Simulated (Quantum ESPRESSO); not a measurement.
The O K edge of atom 5 in TaAgO3 (R3c), with 1 Ta at 1.94 Å and 1 Ta at 2.03 Å (bent, 162°, site symmetry 1), was computed in 3 ways: full core hole (charged cell), half core hole and no core hole. Program and functional: Quantum ESPRESSO XSpectra, LDA, without spin-orbit coupling, Lorentzian half width 0.4 eV; cells of 10 atoms.

Each run is counted from its own lowest empty level or Fermi level and scaled to a mean of 1 over its first 20 eV. (XSpectra's own axis starts at xe0, in the gap; it has been shifted.)

| E (eV) | run 1 | run 2 | run 3 |
| --- | --- | --- | --- |
| -2.0 | 0.05 | 0.06 | 0.06 |
| -1.5 | 0.07 | 0.07 | 0.07 |
| -1.0 | 0.09 | 0.09 | 0.10 |
| -0.5 | 0.12 | 0.13 | 0.14 |
| 0.0 | 0.20 | 0.22 | 0.24 |
| 0.5 | 0.39 | 0.43 | 0.47 |
| 1.0 | 0.65 | 0.77 | 0.92 |
| 1.5 | 0.97 | 1.27 | 1.54 |
| 2.0 | 1.44 | 1.76 | 1.43 |
| 2.5 | 1.86 | 1.53 | 1.19 |
| 3.0 | 1.79 | 1.46 | 1.16 |
| 3.5 | 1.79 | 1.32 | 1.01 |
| 4.0 | 0.91 | 0.66 | 0.58 |
| 4.5 | 0.50 | 0.48 | 0.57 |
| 5.0 | 0.53 | 0.65 | 0.85 |
| 5.5 | 0.74 | 0.85 | 1.15 |
| 6.0 | 0.92 | 1.14 | 1.36 |
| 6.5 | 1.18 | 1.28 | 1.61 |
| 7.0 | 1.27 | 1.57 | 1.71 |
| 7.5 | 1.36 | 1.60 | 1.83 |
| 8.0 | 1.51 | 1.72 | 2.03 |
| 8.5 | 1.83 | 1.90 | 1.94 |
| 9.0 | 1.56 | 1.69 | 1.67 |
| 9.5 | 1.49 | 1.48 | 0.99 |
| 10.0 | 1.01 | 0.81 | 0.60 |
| 10.5 | 0.63 | 0.55 | 0.54 |
| 11.0 | 0.63 | 0.70 | 0.84 |
| 11.5 | 1.04 | 1.35 | 1.47 |
| 12.0 | 1.66 | 1.59 | 1.20 |
| 12.5 | 1.51 | 1.20 | 1.03 |
| 13.0 | 1.42 | 1.21 | 1.11 |
| 13.5 | 1.38 | 1.18 | 1.05 |
| 14.0 | 1.09 | 0.94 | 0.86 |
| 14.5 | 0.69 | 0.63 | 0.59 |
| 15.0 | 0.60 | 0.53 | 0.51 |
| 15.5 | 0.59 | 0.57 | 0.56 |
| 16.0 | 0.61 | 0.59 | 0.60 |
| 16.5 | 0.58 | 0.58 | 0.60 |
| 17.0 | 0.57 | 0.59 | 0.61 |
| 17.5 | 0.54 | 0.54 | 0.57 |
| 18.0 | 0.54 | 0.54 | 0.57 |
| 18.5 | 0.56 | 0.60 | 0.64 |
| 19.0 | 0.62 | 0.66 | 0.72 |
| 19.5 | 0.62 | 0.68 | 0.75 |
| 20.0 | 0.65 | 0.73 | 0.81 |
| 20.5 | 0.81 | 0.85 | 0.94 |
| 21.0 | 0.90 | 0.91 | 0.94 |
| 21.5 | 0.80 | 0.83 | 0.84 |
| 22.0 | 0.69 | 0.73 | 0.74 |
| 22.5 | 0.62 | 0.63 | 0.66 |
| 23.0 | 0.59 | 0.58 | 0.59 |
| 23.5 | 0.54 | 0.55 | 0.55 |
| 24.0 | 0.53 | 0.53 | 0.55 |
| 24.5 | 0.48 | 0.49 | 0.52 |
| 25.0 | 0.44 | 0.45 | 0.48 |
| 25.5 | 0.46 | 0.50 | 0.53 |
| 26.0 | 0.52 | 0.55 | 0.60 |
| 26.5 | 0.54 | 0.55 | 0.60 |
| 27.0 | 0.57 | 0.60 | 0.64 |
| 27.5 | 0.53 | 0.58 | 0.63 |
| 28.0 | 0.46 | 0.50 | 0.55 |
| 28.5 | 0.47 | 0.50 | 0.56 |
| 29.0 | 0.50 | 0.54 | 0.61 |
| 29.5 | 0.52 | 0.58 | 0.67 |
| 30.0 | 0.54 | 0.61 | 0.71 |
| 30.5 | 0.52 | 0.59 | 0.71 |
| 31.0 | 0.51 | 0.60 | 0.77 |
| 31.5 | 0.56 | 0.69 | 0.91 |
| 32.0 | 0.67 | 0.85 | 1.08 |

Q: Which run is which?

Run 1: no core hole (area from −2 to 6 eV 6.3, main maxima 2.5 eV (1.86), 3.3 eV (1.91), 8.5 eV (1.83) and 12.1 eV (1.68)). Run 2: half core hole (area from −2 to 6 eV 6.1, main maxima 2.0 eV (1.76), 8.4 eV (1.92), 11.8 eV (1.72) and 13.1 eV (1.22)). Run 3: full core hole (charged cell) (area from −2 to 6 eV 6.1, main maxima 1.7 eV (1.70), 8.0 eV (2.03), 11.6 eV (1.51) and 13.0 eV (1.12)). With each curve scaled to its own mean, the area from −2 to 6 eV with the hole is 6.1 against 6.3, and the centre of weight from −1 to 20 eV moves by -0.1 eV (first and strongest maxima below 20 eV: 2.5 eV (1.86), 3.3 eV (1.91) and 8.5 eV (1.83) without the hole, 1.7 eV (1.70), 8.0 eV (2.03) and 11.6 eV (1.51) with it); the shape changes all the same, by 30 % r.m.s.

Measured cost of this study's runs, whether or not they are used above (LDA, TaAgO3, 10 atoms, cutoff 50 Ry), all on 4 MPI ranks of AMD EPYC 9R14 (Zen 4), shared host:

| program | run | k-mesh | core hole | wall time |
| --- | --- | --- | --- | --- |
| Quantum ESPRESSO's pw.x | SCF | 6×6×6 | – | 2.2 min |
| Quantum ESPRESSO's xspectra.x | absorption spectrum | 5×5×5 | – | 2.2 min |
| Quantum ESPRESSO's pw.x | SCF | 5×5×5 | FCH | 96 s |
| Quantum ESPRESSO's xspectra.x | absorption spectrum | 6×6×6 | FCH | 3.2 min |
| Quantum ESPRESSO's pw.x | SCF | 5×5×5 | HCH | 94 s |
| Quantum ESPRESSO's xspectra.x | absorption spectrum | 6×6×6 | HCH | 3.5 min |

Each time is that of one step. Some steps read the files of earlier runs, which need not all be listed here.

[Hosts, paths, dates, database ids (printed as entryN), source tags and the programs' standing remarks are cut or masked in the printed files.]

[Lists of maxima count a maximum above −3 eV only where it reaches 4 % of the highest in the window and stands out from its surroundings by 2 % of it (1.5 % where it reaches 55 %); shoulders and weaker maxima are passed over, and of the rest the first, up to two pre-edge ones and the few strongest are named.]

[This study's Quantum ESPRESSO runs used version 7.5.]
